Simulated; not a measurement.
# Cost against accuracy in the optics of NaI

How far do the settings move the optical read-outs of NaI?

Program: an electronic-structure code. Level of theory: DFT, PBE, plane-wave PAW, default files, scalar-relativistic, independent-particle optical response without local fields. Results are calculated unless marked as measured.

This is a report of a sequence of runs, with most program output left out.

## (1) The structure

Symmetry: Fm-3m, No. 225, cubic system. The conventional cell has a = 6.473 Å, b = 6.473 Å, c = 6.473 Å, α = 90.00°, β = 90.00°, γ = 90.00°. I has 6 Na at 3.24 Å nearest. Nearest to Na lie 6 I at 3.24 Å. Farther neighbours and most contacts between anions are not listed.

## (2) Spectrum

The spectrum is a sum over vertical transitions between filled and empty bands at the fixed density, so many empty bands are needed.

input.yaml reads:

```yaml
crystal:
  lattice:
    - [0.0, 3.2364, 3.2364]
    - [3.2364, 0.0, 3.2364]
    - [3.2364, 3.2364, 0.0]
  atoms:
    - { symbol: I, position: [0.5, 0.5, 0.5] }
    - { symbol: Na, position: [0.0, 0.0, 0.0] }
kpoints:
  mp_grid: { grid: [6, 6, 6] }
scf:
  occupations: { method: fixed }
hamiltonian:
  xc: pbe
  pseudopotentials: { kind: paw }
output:
  optics:
    e_range: [0, 22]
    de: 0.05
    sigma: 0.2
    nscf_kmesh: { grid: [10, 10, 10] }
    bands: { spectra_wanted_up_to: 22 }
```

On the command line:

```
$ dft run input.yaml --threads 4 --pin off --max-ram 8192MiB --backend cpu --events-out ev --progress --plain --runs-dir out
```

It took 8.2 s on 4 threads of Arm Neoverse V1, shared host; peak memory 0.72 GiB.

This step gave:

```
electronic dielectric constant ε∞, mean over x, y and z (by symmetry where fewer were run)                                                          : 3.775
absorption onset, first axis (α over 10⁴ cm⁻¹, or the direct gap if that lies higher)                                                               : 3.644 eV
main peak of Im epsilon, first axis                                                                                                                 : 5.985 eV
centre of weight of the strongest loss peak in the window                                                                                           : 15.03 eV
photocurrent from vertical transitions in a film 500 nm thick on a perfect mirror (two passes), AM1.5G, no front reflection, all carriers collected : 0.2172 mA/cm²
least direct gap on the mesh                                                                                                                        : 3.644 eV
bands summed                                                                                                                                        : 47
spectra valid up to                                                                                                                                 : 30.73 eV
program's estimate of the k-sum error in Im epsilon                                                                                                 : 0.18 %
electrons in the f-sum                                                                                                                              : 17.14
```

The Im ε, any direction has structure finer than the step of the table below, so its rows give means over 0.5 eV, whole bins alone (the curve runs from 0 to 22 eV). Peaks (eV: height): 6.00: 8.23, 7.40: 7.07.

Table of Im ε, any direction by photon energy; means over each step:

```csv
photon energy (eV),"Im ε, any direction"
3.0,4.5e-5
3.5,0.0814
4.0,0.583
4.5,0.972
5.0,1.69
5.5,5.46
6.0,7.89
6.5,6.11
7.0,5.81
7.5,6.63
8.0,5.49
8.5,4.64
9.0,3.21
9.5,2.25
10.0,1.73
10.5,1.17
11.0,0.843
11.5,0.766
12.0,0.676
12.5,0.630
13.0,0.574
13.5,0.590
14.0,0.540
14.5,0.578
15.0,0.649
15.5,0.528
16.0,0.416
16.5,0.356
17.0,0.330
17.5,0.293
18.0,0.228
18.5,0.175
19.0,0.149
19.5,0.144
20.0,0.150
20.5,0.147
21.0,0.128
21.5,0.110
```

## (3) Sum at the mesh points, 9×9×9

Without k·p interpolation the sum runs over the mesh points alone, as most programs do it; it is cheaper and noisier.

Edit input.yaml of step 2 so:

```diff
@@ -20,3 +20,4 @@
     sigma: 0.2
-    nscf_kmesh: { grid: [10, 10, 10] }
+    nscf_kmesh: { grid: [9, 9, 9] }
+    kdotp_interpolation: "off"
     bands: { spectra_wanted_up_to: 22 }
```

Wall time 3.7 s (4 threads); peak memory 0.38 GiB.

Read-outs, printed or worked out from the files:

- centre of weight of the strongest loss peak in the window: 13.18 eV
- spectra valid up to: 31.22 eV
- electrons in the f-sum: 17.13

The sum runs over mesh points 0.19 Å⁻¹ apart with no interpolation, so peaks are partly noise of the mesh and static values carry its error.

The Im ε has structure finer than the step of the table below, so its rows give means over 0.5 eV, whole bins alone (the curve runs from 0 to 22 eV). Peaks (eV: height): base run 6.00: 8.23, 7.40: 7.07; sum at the mesh points, 9×9×9 5.75: 8.83.

The runs together. The Im ε by photon energy; means over each step:

```csv
photon energy (eV),base run,"sum at the mesh points, 9×9×9"
3.0,4.5e-5,3.8e-4
3.5,0.0814,0.104
4.0,0.583,0.606
4.5,0.972,0.846
5.0,1.69,1.93
5.5,5.46,5.32
6.0,7.89,7.66
6.5,6.11,6.37
7.0,5.81,5.85
7.5,6.63,6.28
8.0,5.49,5.83
8.5,4.64,4.68
9.0,3.21,3.09
9.5,2.25,2.18
10.0,1.73,1.76
10.5,1.17,1.31
11.0,0.843,0.711
11.5,0.766,0.784
12.0,0.676,0.681
12.5,0.630,0.680
13.0,0.574,0.504
13.5,0.590,0.574
14.0,0.540,0.642
14.5,0.578,0.528
15.0,0.649,0.592
15.5,0.528,0.579
16.0,0.416,0.415
16.5,0.356,0.352
17.0,0.330,0.328
17.5,0.293,0.275
18.0,0.228,0.247
18.5,0.175,0.177
19.0,0.149,0.146
19.5,0.144,0.143
20.0,0.150,0.139
20.5,0.147,0.170
21.0,0.128,0.111
21.5,0.110,0.109
```

ε∞ stays at 3.78, the least direct gap stays at 3.64 eV and the centre of weight of the strongest loss peak goes from 15.0 to 13.2 eV, in 46 % of the base run's time.

## (4) Norm-conserving files

Norm-conserving potentials need a higher cutoff and treat the core region otherwise than PAW, so they check the potentials.

This step: DFT, PBE, plane waves, norm-conserving files, scalar-relativistic, independent-particle optical response without local fields.

input.yaml, the sections that differ from step 3:

```yaml
hamiltonian:
  xc: pbe
  pseudopotentials: { kind: nc }
output:
  optics:
    e_range: [0, 22]
    de: 0.05
    sigma: 0.2
    nscf_kmesh: { grid: [10, 10, 10] }
    bands: { spectra_wanted_up_to: 22 }
# crystal, kpoints, scf: as in step 3
```

The job ended after 21 s (4 threads; peak memory 1 GiB).

Read-outs, printed or worked out from the files:

- electronic dielectric constant ε∞, mean over x, y and z (by symmetry where fewer were run): 3.770
- absorption onset, first axis (α over 10⁴ cm⁻¹, or the direct gap if that lies higher): 3.641 eV
- main peak of Im epsilon, first axis: 5.986 eV
- centre of weight of the strongest loss peak in the window: 15.54 eV
- photocurrent from vertical transitions in a film 500 nm thick on a perfect mirror (two passes), AM1.5G, no front reflection, all carriers collected: 0.2210 mA/cm²
- least direct gap on the mesh: 3.641 eV
- bands summed: 41
- spectra valid up to: 30.52 eV
- electrons in the f-sum: 10.47

The Im ε has structure finer than the step of the table below, so its rows give means over 0.5 eV, whole bins alone (the curve runs from 0 to 22 eV). Peaks (eV: height): base run 6.00: 8.23, 7.40: 7.07; norm-conserving files 6.00: 8.26, 7.40: 7.18.

The runs together. The Im ε by photon energy; means over each step:

```csv
photon energy (eV),base run,norm-conserving files
3.0,4.5e-5,4.9e-5
3.5,0.0814,0.0833
4.0,0.583,0.584
4.5,0.972,0.970
5.0,1.69,1.69
5.5,5.46,5.47
6.0,7.89,7.92
6.5,6.11,6.16
7.0,5.81,5.89
7.5,6.63,6.73
8.0,5.49,5.59
8.5,4.64,4.73
9.0,3.21,3.28
9.5,2.25,2.31
10.0,1.73,1.78
10.5,1.17,1.21
11.0,0.843,0.872
11.5,0.766,0.789
12.0,0.676,0.698
12.5,0.630,0.653
13.0,0.574,0.598
13.5,0.590,0.616
14.0,0.540,0.564
14.5,0.578,0.605
15.0,0.649,0.677
15.5,0.528,0.552
16.0,0.416,0.435
16.5,0.356,0.374
17.0,0.330,0.348
17.5,0.293,0.311
18.0,0.228,0.242
18.5,0.175,0.187
19.0,0.149,0.160
19.5,0.144,0.155
20.0,0.150,0.163
20.5,0.147,0.159
21.0,0.128,0.139
21.5,0.110,0.119
```

ε∞ hardly moves (3.775 to 3.770), the least direct gap stays at 3.64 eV, the onset stays at 3.64 eV and the main peak hardly moves (5.985 to 5.986 eV), at 2.6 times the base run's time.

## (5) The ladder

Times are for 4 threads of Arm Neoverse V1, shared host. Results by setting:

```csv
no.,run,centre of weight of the strongest loss peak in the window (eV),"electronic dielectric constant ε∞, mean over x, y and z (by symmetry where fewer were run)",least direct gap on the mesh (eV),time,memory (GiB)
1,spectrum,15.03,3.775,3.644,8.2 s,0.72
2,"sum at the mesh points, 9×9×9 (k not converged)",13.18,3.775,3.644,3.7 s,0.38
3,norm-conserving files,15.54,3.770,3.641,21 s,1.0
```

## (6) Results

| Item | Value |
| --- | --- |
| electronic dielectric constant ε∞, mean over x, y and z (by symmetry where fewer were run) (independent particles) | 3.78 |
| absorption onset, first axis (α over 10⁴ cm⁻¹, or the direct gap if that lies higher) | 3.64 eV |
| main peak of Im epsilon, first axis | 5.98 eV |
| centre of weight of the strongest loss peak in the window, first axis | 15.0 eV |
| photocurrent from vertical transitions in a film 500 nm thick on a perfect mirror (two passes), AM1.5G, no front reflection, all carriers collected | 0.217 mA/cm² |

**Reading.** ε∞ changes by under 1 % in “norm-conserving files” and “sum at the mesh points, 9×9×9”. Absorption passes 10⁴ cm⁻¹ from the direct gap on, 3.64 eV, in the ultraviolet, so the visible is passed. Excitons and phonon-assisted transitions are missing, and so are local fields; PBE gaps are as a rule too small, which pulls the onset down and ε∞ up. In the base run ε includes the program's bounded estimate of what the bands above those summed add. Spin-orbit coupling is left out although heavy atoms are present.

[Logs are printed without paths, hosts, clocks, repeated set-up lines and the standing remarks that a program may print on its own settings, such as how far it seeks lower states.]

[Hosts, paths, dates, database ids (printed as entryN), source tags and the programs' standing remarks are cut or masked in the printed files.]
